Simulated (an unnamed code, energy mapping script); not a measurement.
**EuO: exchange couplings from total energies**

Wanted: the magnetic order of EuO, its couplings and an estimate of its ordering temperature, by PBE+U (6 eV).

Main program and level: unnamed code; PBE with U = 6 eV on Eu f, ortho-atomic projectors; plane waves, U on orthogonalised atomic orbitals unless named otherwise, collinear spin, no spin–orbit coupling.

### Step 1. The structure

Symmetry: Fm-3m, No. 225, cubic system. Conventional cell: a = 5.144 Å, b = 5.144 Å, c = 5.144 Å, α = 90.00°, β = 90.00°, γ = 90.00°. Nearest to Eu lie 6 O at 2.57 Å. O has 6 Eu at 2.57 Å nearest. Farther neighbours and most contacts between anions are not listed.

A Hubbard U penalises fractional filling of the shell. It raises the cost of virtual hops to the neighbours, so couplings that rest on such hops usually weaken.

### Step 2. Probe run

One run in the crystal's own cell, under PBE with U = 5.7 eV on Eu f, ortho-atomic projectors, shows which elements keep a moment. Transition or f elements with 0.3 μB or more enter the spin model; moments induced on other atoms do not.

File input.yaml:

```yaml
crystal:
  lattice:
    - [0.0, 2.57195, 2.57195]
    - [2.57195, 0.0, 2.57195]
    - [2.57195, 2.57195, 0.0]
  atoms:
    - { symbol: Eu, position: [0.0, 0.0, 0.0], spin: 7.0 }
    - { symbol: O, position: [0.5, 0.5, 0.5] }
magnetization:
  spin_polarized: true
kpoints:
  mp_grid: { grid: [9, 9, 9] }
hamiltonian:
  xc: pbe
  hubbard:
    sites: [{ species: Eu, l: f, u_eff: 5.7 }]
    projectors: ortho-atomic
scf:
  occupations: { method: fermi_dirac, width: 0.05 }
output:
  eigenvalues: true
```

On the command line:

```sh
> dft run input.yaml --threads 4 --pin off --max-ram 8192MiB --backend cpu --events-out ev --progress --plain --runs-dir out
```

Numbers of over 12 decimals in the logs are rounded to 6 here.

Log:

```text
Engine: dft, aarch64-unknown-linux-gnu
Pseudopotentials: kind: paw
Pseudopotential: Eu, paw, valence charge 17, recommended cutoff 420 eV (normal), Eu.paw
Pseudopotential: O, paw, valence charge 6, recommended cutoff 420 eV (normal), O.paw
Functional definition: PBE
  parameter kappa = 0.804
  parameter beta = 0.066725
  exchange = pbe_x(kappa = kappa, mu = beta*pi^2/3)
  correlation = pbe_c(beta = beta)
Crystal: 2 atoms, lattice volume = 34.027 Å³
Basis set: ecut = 420 eV, 645 PW (Γ)
Bands: 22, of which v1, the nominal top of the filled ones, is band 12 counted from 1 (11 counted from 0)
Symmetry: 48 space group operations
Space group: Fm-3m (ITA 225), of the structure as read, at distance tolerance 3.2e-5 Å
Magnetic group: BNS 225.116 (UNI 1618), of the structure as read, at distance tolerance 3.2e-5 Å
k-points: 35 of 729
Non-local potential: Eu, projectors of the file, l = 0: 3, l = 1: 2, l = 2: 2, l = 3: 3
Non-local potential: O, projectors of the file, l = 0: 2, l = 1: 2, l = 2: 1
PAW form: soft (Blöchl's): semilocal exchange-correlation on the pseudo side does not see the compensation charge
PAW one-centre angular grid: Eu, 590 points (default); XC on 64 Gauss nodes
PAW one-centre angular grid: O, 110 points (default); XC on 64 Gauss nodes
Initial density: superposition of atomic densities (chi_scale 0.1, normalization cell)
Initial wavefunctions: pseudopotential atomic-orbital guess
Functional: x = pbe(κ = 0.804, μ = 0.219515), c = pbe(β = 0.066725)
SCF iter   1: F=—  HF=-9336.429611 eV  |F-HF|=—  |Δ(HF+E_count)|=         —  Δρ=7.91e-2 (↑7.91e-2 ↓7.14e-2)  dr2=6.34e0  dr2_m=4.39e-1  M=6.971 μB ∫|m|=7.028 μB  β_m=0.30  ethr=3.10e-3  ⟨swp⟩=5.6  Hψ=6763  notcnv=0  defer=9
preconditioner: auto → Kerker (q_TF=auto, 2.556 Å⁻¹)  [metal: Δε(μ)=0.117 eV  Ē_g=16.682 eV  σ=0.050 eV  W_gap=0.49  n_scr=14 (ndim 8)  ℏωp=29.2 eV  f_vac=0.000  D(μ)=0.14/eV (n_scr^D=0)]
spin=Collinear: Kerker preconditioning applied to the charge; magnetization (m = ρ↑ − ρ↓) channel mixes plain (no charge-response kernel on spin).
SCF iter   2: F=—  HF=-9335.624092 eV  |F-HF|=—  |Δ(HF+E_count)|=   8.06e-1  Δρ=4.42e-2 (↑4.42e-2 ↓3.81e-2)  dr2=1.70e0  dr2_m=2.10e-1  M=6.987 μB ∫|m|=7.086 μB  β_m=0.44  ethr=3.10e-3  ⟨swp⟩=2.8  Hψ=3502  notcnv=0
SCF iter   3: F=—  HF=-9336.214335 eV  |F-HF|=—  |Δ(HF+E_count)|=   5.90e-1  Δρ=2.55e-2 (↑2.55e-2 ↓1.54e-2)  dr2=3.43e-1  dr2_m=4.26e-2  M=7.000 μB ∫|m|=7.161 μB  β_m=0.72  ethr=3.10e-3  ⟨swp⟩=3.0  Hψ=2977  notcnv=0
SCF iter   4: F=—  HF=-9336.516378 eV  |F-HF|=—  |Δ(HF+E_count)|=   3.02e-1  Δρ=8.28e-3 (↑8.28e-3 ↓5.68e-3)  dr2=4.79e-2  dr2_m=4.20e-3  M=7.000 μB ∫|m|=7.182 μB  β_m=0.71  ethr=1.49e-3  ⟨swp⟩=2.6  Hψ=3591  notcnv=0
[...]
preconditioner: auto → none  [insulator: Δε(μ)=0.232 eV  Ē_g=15.897 eV  σ=0.050 eV  W_gap=0.81  n_scr=14 (ndim 8)  ℏωp=29.2 eV  f_vac=0.000  D(μ)=0.03/eV (n_scr^D=0)  ε∞_Penn≈4.4]
SCF iter   2: F=—  HF=-9336.536804 eV  |F-HF|=—  |Δ(HF+E_count)|=   7.66e-5  Δρ=6.94e-4 (↑6.94e-4 ↓1.53e-4)  dr2=2.06e-4  dr2_m=2.62e-5  M=7.000 μB ∫|m|=7.193 μB  β_m=0.30  ethr=3.04e-8  ⟨swp⟩=3.0  Hψ=3215  notcnv=0
SCF iter   3: F=—  HF=-9336.536728 eV  |F-HF|=—  |Δ(HF+E_count)|=   7.62e-5  Δρ=1.12e-4 (↑1.12e-4 ↓8.86e-5)  dr2=8.80e-6  dr2_m=8.25e-7  M=7.000 μB ∫|m|=7.192 μB  β_m=0.29  ethr=3.04e-8  ⟨swp⟩=2.6  Hψ=2909  notcnv=0
SCF iter   4: F=—  HF=-9336.536727 eV  |F-HF|=—  |Δ(HF+E_count)|=   1.72e-6  Δρ=3.47e-5 (↑3.47e-5 ↓2.29e-5)  dr2=1.69e-7  dr2_m=1.80e-7  M=7.000 μB ∫|m|=7.193 μB  β_m=0.29  ethr=3.04e-8  ⟨swp⟩=2.4  Hψ=2073  notcnv=0
SCF iter   5: F=—  HF=-9336.536727 eV  |F-HF|=—  |Δ(HF+E_count)|=   1.17e-7  Δρ=2.96e-5 (↑2.96e-5 ↓1.99e-5)  dr2=6.70e-8  dr2_m=1.43e-7  M=7.000 μB ∫|m|=7.193 μB  β_m=0.64  ethr=4.35e-10  ⟨swp⟩=4.2  Hψ=4734  notcnv=0
SCF iter   6: F=-9336.536727 eV  HF=-9336.536727 eV  |F-HF|=1.11e-8  |Δ(HF+E_count)|=   2.21e-7  Δρ=6.47e-6 (↑6.47e-6 ↓5.91e-6)  dr2=2.54e-9  dr2_m=9.67e-9  M=7.000 μB ∫|m|=7.193 μB  ethr=2.91e-10  ⟨swp⟩=4.2  Hψ=5013  notcnv=0
SCF 1 converged in 6 iterations: F = -9336.536727 eV  dr2 = 2.54e-9
[...]
SCF converged after 15 iterations (9 of them in the search for the orbital order of the open f shells)
Magnetization: 7.0000 μB (15.0000 up, 8.0000 down)
Absolute magnetization: 7.1927 μB (∫|ρ↑−ρ↓|, with the PAW one-centre terms)
Spin contamination: 0.0134 ħ² per cell (⟨S²⟩ above its minimum at these occupations)
Per-site moments (μB) at R_I (Å): [(6.758588, 1.060929), (-0.083876, 1.060929)]
Free energy (F): -9336.536727 eV
Harris-Foulkes:  -9336.536727 eV  (|F-HF|=1.11e-8)
Internal energy: -9336.536287 eV  (E = F + TS)
E sigma→0 (E₀):  -9336.536507 eV
Entropy (-TS):   -0.000440 eV (-0.220 meV/atom)
Fermi energy:    12.971330 eV
--- Per-component energies (eV) ---
  E_band       = 55.742619
  E_kinetic    = 527.498592
  E_local      = -1967.833885  (includes V_loc(G=0)·N_el)
  E_nonlocal   = 527.371404
  E_hartree    = 774.161281
  E_xc         = -252.391114
  E_vxc        = -298.885175  (∫ρ·V_xc dr)
  E_hubbard    = 0.256049  (on-site DFT+U / exact-exchange correction)
  E_vhub       = -19.289064  (the Hubbard potential's part of the band-sum identity)
  E_paw        = -6548.806105  (= ΣΔE_a)
  E_vpaw       = -261.444836  (= ΣTr[D̂ρ^β])
  E_aug_tail   = 0.002409  (compensation charges beyond the density's cutoff)
  E_ewald      = -2396.794917
  E_smearing   = -0.000440  (= −TS)
  E_closure    = -0.000000  (closes the sum)
  Σ components = -9336.536727   (vs F -9336.536727, Δ=0.00e0)
--- Band table (eV; the first three rows and the last of 70) ---
  k-point 0 ↑: bands = [... 8 lower, 11.7139, 12.1580, 12.1580, 12.1580, 12.8667, 12.8667, 12.8667, 13.9045, ... 6 higher]
  k-point 1 ↑: bands = [... 8 lower, 11.7281, 12.1156, 12.1156, 12.1591, 12.6516, 12.7244, 12.7244, 14.5542, ... 6 higher]
  k-point 2 ↑: bands = [... 8 lower, 11.7709, 12.0255, 12.0255, 12.1619, 12.3775, 12.4504, 12.4504, 15.8975, ... 6 higher]
  k-point 34 ↓: bands = [... 8 lower, 16.2073, 17.2780, 19.5914, 21.7525, 21.9133, 22.0287, 22.4326, 22.4630, ... 6 higher]
Occupation matrices written to <dir>
```

Run time: 3.5 s. Hardware: 4 threads of Arm Neoverse V1, shared host; peak memory 0.38 GiB.

In the SCF lines HF is the Harris–Foulkes energy and dr2 the Hartree energy of the density residual, in eV; the loop may stop once dr2 is under the threshold and the program's other checks hold. Hψ counts applications of the Hamiltonian.

Spin moment in the sphere by atom:

```csv
atom,spin moment in the sphere (μB)
Eu1,6.76
O2,-0.08
```

The run ends ferromagnetic; Eu carries the moments.

### Step 3. One set of occupation matrices for all orders

A corrected shell can settle in several orbital fillings. One parallel run, with an occupation width a fifth wider than the orders use, therefore is to supply the occupation matrices. All orders start from them.

input.yaml, the sections that differ from step 2:

```yaml
kpoints:
  mp_grid: { grid: [7, 7, 7] }
hamiltonian:
  xc: pbe
  hubbard:
    sites: [{ species: Eu, l: f, u_eff: 6.0 }]
    projectors: ortho-atomic
scf:
  occupations: { method: fermi_dirac, width: 0.06 }
# crystal, magnetization, output: as in step 2
```

Log:

```text
[...]
Crystal: 2 atoms, lattice volume = 34.027 Å³
Basis set: ecut = 420 eV, 645 PW (Γ)
Bands: 22, of which v1, the nominal top of the filled ones, is band 12 counted from 1 (11 counted from 0)
Symmetry: 48 space group operations
[...]
k-points: 20 of 343
[...]
SCF iter   1: F=—  HF=-9336.376444 eV  |F-HF|=—  |Δ(HF+E_count)|=         —  Δρ=8.01e-2 (↑8.01e-2 ↓7.14e-2)  dr2=6.39e0  dr2_m=4.47e-1  M=6.969 μB ∫|m|=7.026 μB  β_m=0.30  ethr=3.10e-3  ⟨swp⟩=5.5  Hψ=3863  notcnv=0  defer=8
[...]
SCF iter   6: F=-9336.523220 eV  HF=-9336.523220 eV  |F-HF|=4.08e-8  |Δ(HF+E_count)|=   2.43e-7  Δρ=1.27e-5 (↑1.27e-5 ↓9.28e-6)  dr2=1.47e-8  dr2_m=2.60e-8  M=7.000 μB ∫|m|=7.191 μB  ethr=3.74e-10  ⟨swp⟩=4.0  Hψ=2755  notcnv=0
SCF 1 converged in 6 iterations: F = -9336.523220 eV  dr2 = 1.47e-8
[...]
SCF converged after 14 iterations (8 of them in the search for the orbital order of the open f shells)
Magnetization: 7.0000 μB (15.0000 up, 8.0000 down)
Absolute magnetization: 7.1907 μB (∫|ρ↑−ρ↓|, with the PAW one-centre terms)
[...]
Per-site moments (μB) at R_I (Å): [(6.762457, 1.060929), (-0.083033, 1.060929)]
Free energy (F): -9336.523220 eV
[...]
Internal energy: -9336.522684 eV  (E = F + TS)
E sigma→0 (E₀):  -9336.522952 eV
Entropy (-TS):   -0.000537 eV (-0.268 meV/atom)
Fermi energy:    12.954055 eV
[...]
--- Band table (eV; the first three rows and the last of 40) ---
  k-point 0 ↑: bands = [... 8 lower, 11.5991, 12.0446, 12.0446, 12.0446, 12.7893, 12.7893, 12.7893, 13.9140, ... 6 higher]
  k-point 1 ↑: bands = [... 8 lower, 11.6243, 11.9790, 11.9790, 12.0464, 12.4770, 12.5622, 12.5622, 14.9100, ... 6 higher]
  k-point 2 ↑: bands = [... 8 lower, 11.6922, 11.8608, 11.8608, 12.0504, 12.1613, 12.2124, 12.2124, 16.1328, ... 6 higher]
  k-point 19 ↓: bands = [... 8 lower, 16.2215, 17.3974, 19.6855, 21.5368, 22.0179, 22.1716, 22.6145, 22.6365, ... 6 higher]
Occupation matrices written to <dir>
```

Elapsed: 2 s, on 4 threads; peak memory 0.35 GiB.

Read from the output:

```yaml
final_state: ferromagnetic
electrons_in_the_corrected_shells: 6.952 e
largest_moment: 6.762 μB
```

### Step 4. Parallel start in cell A (4 atoms)

The parallel order is the zero of energy for this cell and mesh.

File input.yaml:

```yaml
crystal:
  lattice:
    - [0.0, -2.57195, -2.57195]
    - [-2.57195, 0.0, -2.57195]
    - [2.57195, 2.57195, -5.1439]
  atoms:
    - { symbol: Eu, position: [0.5, 0.5, 0.5], spin: 7.0 }
    - { symbol: Eu, position: [0.0, 0.0, 0.0], spin: 7.0 }
    - { symbol: O, position: [0.75, 0.75, 0.75] }
    - { symbol: O, position: [0.25, 0.25, 0.25] }
magnetization:
  spin_polarized: true
kpoints:
  mp_grid: { grid: [6, 6, 6] }
hamiltonian:
  xc: pbe
  hubbard:
    sites:
      - { species: Eu, l: f, u_eff: 6.0 }
      - { site: 0, l: f, u_eff: 6.0, starting_ns: [{ spin: up, occupation_matrix: eu1_major }, { spin: down, occupation_matrix: eu1_minor }] }
      - { site: 1, l: f, u_eff: 6.0, starting_ns: [{ spin: up, occupation_matrix: eu1_major }, { spin: down, occupation_matrix: eu1_minor }] }
    projectors: ortho-atomic
    occupation_matrices:
      eu1_major:
        matrix:
          - [0.989, 0.0, 0.0, 0.0, 0.0, 0.0, 0.0]
          - [0.0, 0.992, 0.0, 0.0, 0.0, 0.002, 0.0]
          - [0.0, 0.0, 0.992, 0.0, 0.0, 0.0, -0.002]
          - [0.0, 0.0, 0.0, 0.993, 0.0, 0.0, 0.0]
          - [0.0, 0.0, 0.0, 0.0, 0.986, 0.0, 0.0]
          - [0.0, 0.002, 0.0, 0.0, 0.0, 0.991, 0.0]
          - [0.0, 0.0, -0.002, 0.0, 0.0, 0.0, 0.991]
      eu1_minor:
        matrix:
          - [0.005, 0.0, 0.0, 0.0, 0.0, 0.0, 0.0]
          - [0.0, 0.003, 0.0, 0.0, 0.0, -0.001, 0.0]
          - [0.0, 0.0, 0.003, 0.0, 0.0, 0.0, 0.001]
          - [0.0, 0.0, 0.0, 0.002, 0.0, 0.0, 0.0]
          - [0.0, 0.0, 0.0, 0.0, 0.001, 0.0, 0.0]
          - [0.0, -0.001, 0.0, 0.0, 0.0, 0.003, 0.0]
          - [0.0, 0.0, 0.001, 0.0, 0.0, 0.0, 0.003]
scf:
  occupations: { method: fermi_dirac, width: 0.05 }
output:
  eigenvalues: true
  write_density: true
  write_potential: true
  elf: true
  volumetric_format: npy
```

Log:

```text
Warning: crystal.symmetry: narrowed to the stabiliser of the occupation matrices — unitary ops 24 → 8; lowered by the specified shells (site 0, l: f), (site 1, l: f); largest admitted image defect 1.3e-15, smallest excluded 1.0e-3 — at a rounding scale rather than a splitting's, so precision (not physics) most likely lowered the group: (i) a fixed point transcribed at too few decimals — re-emit the block at full precision (to 7 decimals or more, rounded to nearest) from a symmetrised source (a converged report's `n_mat` / `n_mat_spinor`) (of a frozen-density pass: in the run whose state it reads); [rest of the remark cut]
[...]
Crystal: 4 atoms, lattice volume = 68.053 Å³
Basis set: ecut = 420 eV, 1297 PW (Γ)
Bands: 36, of which v1, the nominal top of the filled ones, is band 23 counted from 1 (22 counted from 0)
Symmetry: 8 space group operations
k-points: 68 of 216
[...]
Starting moments: Σ|m| = 14 μB on 2 of 4 sites
[...]
SCF iter   1: F=—  HF=-18671.383203 eV  |F-HF|=—  |Δ(HF+E_count)|=         —  Δρ=3.52e-1 (↑3.52e-1 ↓2.74e-1)  dr2=1.45e1  dr2_m=5.89e1  M=14.000 μB ∫|m|=14.406 μB  β_m=1.00  ethr=3.10e-3  ⟨swp⟩=5.2  Hψ=17187  notcnv=0  defer=2
[...]
spin=Collinear: Resta preconditioning applied to the charge; magnetization (m = ρ↑ − ρ↓) channel mixes plain (no charge-response kernel on spin).
SCF iter   2: F=—  HF=-18655.847060 eV  |F-HF|=—  |Δ(HF+E_count)|=    1.55e1  Δρ=6.38e-2 (↑6.38e-2 ↓3.34e-2)  dr2=2.79e0  dr2_m=1.05e0  M=14.000 μB ∫|m|=14.362 μB  β_m=1.00  ethr=3.10e-3  ⟨swp⟩=3.5  Hψ=13624  notcnv=0  defer=283
[...]
SCF iter   8: F=—  HF=-18672.722393 eV  |F-HF|=—  |Δ(HF+E_count)|=   3.40e-1  Δρ=4.87e-3 (↑4.55e-3 ↓4.87e-3)  dr2=8.86e-5  dr2_m=1.38e-2  M=14.000 μB ∫|m|=14.371 μB  β_m=0.30  ethr=5.22e-7  ⟨swp⟩=3.3  Hψ=11363  notcnv=0  defer=319
[...]
spin-set hold released at iteration 8 (site moments contracting): the magnetisation degrees of freedom join the quasi-Newton model from the next iteration; the mixer history was flushed
SCF iter   9: F=—  HF=-18672.883011 eV  |F-HF|=—  |Δ(HF+E_count)|=   1.61e-1  Δρ=4.02e-3 (↑3.76e-3 ↓4.02e-3)  dr2=5.09e-5  dr2_m=9.42e-3  M=14.000 μB ∫|m|=14.372 μB  β_m=0.64  ethr=1.93e-7  ⟨swp⟩=3.2  Hψ=12006  notcnv=0  defer=322
[...]
SCF iter  15: F=-18673.045989 eV  HF=-18673.045989 eV  |F-HF|=3.70e-9  |Δ(HF+E_count)|=   4.39e-8  Δρ=4.82e-6 (↑4.82e-6 ↓1.76e-6)  dr2=8.19e-9  dr2_m=6.10e-9  M=14.000 μB ∫|m|=14.382 μB  ethr=2.17e-10  ⟨swp⟩=11.5  Hψ=21946  notcnv=0
SCF 1 converged in 15 iterations: F = -18673.045989 eV  dr2 = 8.19e-9
[...]
SCF converged after 15 iterations
Magnetization: 14.0000 μB (30.0000 up, 16.0000 down)
Absolute magnetization: 14.3823 μB (∫|ρ↑−ρ↓|, with the PAW one-centre terms)
[...]
Per-site moments (μB) at R_I (Å): [(6.762296, 1.060929), (6.762296, 1.060929), (-0.083251, 1.060929), (-0.083251, 1.060929)]
Free energy (F): -18673.045989 eV
[...]
Internal energy: -18673.045147 eV  (E = F + TS)
E sigma→0 (E₀):  -18673.045568 eV
Entropy (-TS):   -0.000842 eV (-0.210 meV/atom)
Fermi energy:    12.900003 eV
[...]
--- Specified on-site occupations, and those of the state reported ---
  electrons in the specified blocks: 13.9080 specified, 13.9030 found
  site 0 (l=f) ↓: largest change of an orbital's occupation 0.0009; electrons 0.0200 specified, 0.0188 found; spectral distance 0.0015
[...]
site 0 (l=f) ↑: largest change of an orbital's occupation 0.0008; electrons 6.9340 specified, 6.9327 found; spectral distance 0.0012
[...]
--- Band table (eV; the first three rows and the last of 136) ---
  k-point 0 ↑: bands = [... 19 lower, 11.7664, 12.0112, 12.0112, 12.0361, 12.0422, 12.0437, 12.0437, 12.0518, ... 9 higher]
  k-point 1 ↑: bands = [... 19 lower, 11.7823, 12.0190, 12.0190, 12.0392, 12.0392, 12.0428, 12.0478, 12.0511, ... 9 higher]
  k-point 2 ↑: bands = [... 19 lower, 11.8261, 11.9589, 11.9589, 12.0446, 12.0494, 12.1012, 12.1287, 12.1287, ... 9 higher]
  k-point 67 ↓: bands = [... 19 lower, 18.4404, 20.0885, 20.0885, 20.5673, 20.5673, 21.9208, 21.9208, 22.1688, ... 9 higher]
Occupation matrices written to <dir>
```

It took 9.6 s on 4 threads; peak memory 0.58 GiB.

Spin moment in the sphere by atom:

```csv
atom,spin moment in the sphere (μB)
Eu1,6.76
Eu2,6.76
O3,-0.08
O4,-0.08
```

The run ends ferromagnetic.

Spin density in the ac plane at fractional y = 0.000, with atoms of Eu within 0.2 Å of it.

Ten even steps from '_' (0 e/Å³) to '@' (16 e/Å³), each cell a mean:
```
##++::__________________..==
::::..____________________..
____________________________
____________________________
____________________________
____________________________
____________________________
____________________________
____________________________
____________________________
____________________________
____________________________
____________________________
____________________________
____________________________
____________________________
____________________________
____________________________
____________________________
____________________________
____________________________
..______________________..::
++--____________________::++
@@**..__________________::##
```
Columns run along a (3.6 Å), rows up along c (6.3 Å). Atoms in or near the plane, at fractional coordinates: Eu at (0.00, 0.00).

ELF in the ac plane at fractional y = 0.000, with atoms of Eu within 0.2 Å of it. It is the smooth field of the valence electrons, not physical close to the nuclei.

Ten even steps from '_' (0.03) to '@' (0.78), each cell a mean:
```
..==@@@@**..______..==@@@@**
%%%%@@@@++..__....__::**@@@@
@@@@@@##==....----..__::**@@
**##**==..__--**##**--....==
::--::..__..++%%@@%%##--..__
__________::**%%@@@@@@**--..
________..--**%%@@@@@@%%++::
..________::++**%%%%%%##++--
..________..::==++++++++==::
______________....::::::....
____________________________
____________________________
____________________________
__......::....______________
..::--======--::..__________
..--++##%%%%##**--..________
..--**%%@@@@@@##++::________
__::++%%@@@@@@%%++::________
..__..++%%@@@@%%==..__..::::
++::..::++####**::__..==****
@@##==....--++--....==##@@@@
@@@@%%==..__....__::**@@@@@@
==##@@##--________::##@@%%==
__==@@@@++..______::##@@%%..
```
Columns run along a (3.6 Å), rows up along c (6.3 Å). Atoms in or near the plane, at fractional coordinates: Eu at (0.00, 0.00).

(Part 1 of 2 ends here.)

[Logs and program files are shortened in this print: banners, set-up blocks, solver, clock and traceback lines can be left out without a mark of their own.]

[Logs are printed without paths, hosts, clocks, repeated set-up lines and the standing remarks that a program may print on its own settings, such as how far it seeks lower states.]

[Hosts, paths, dates, database ids (printed as entryN), source tags and the programs' standing remarks are cut or masked in the printed files.]

[Where a cell is said to come from a database of computed structures, the database is the Materials Project.]
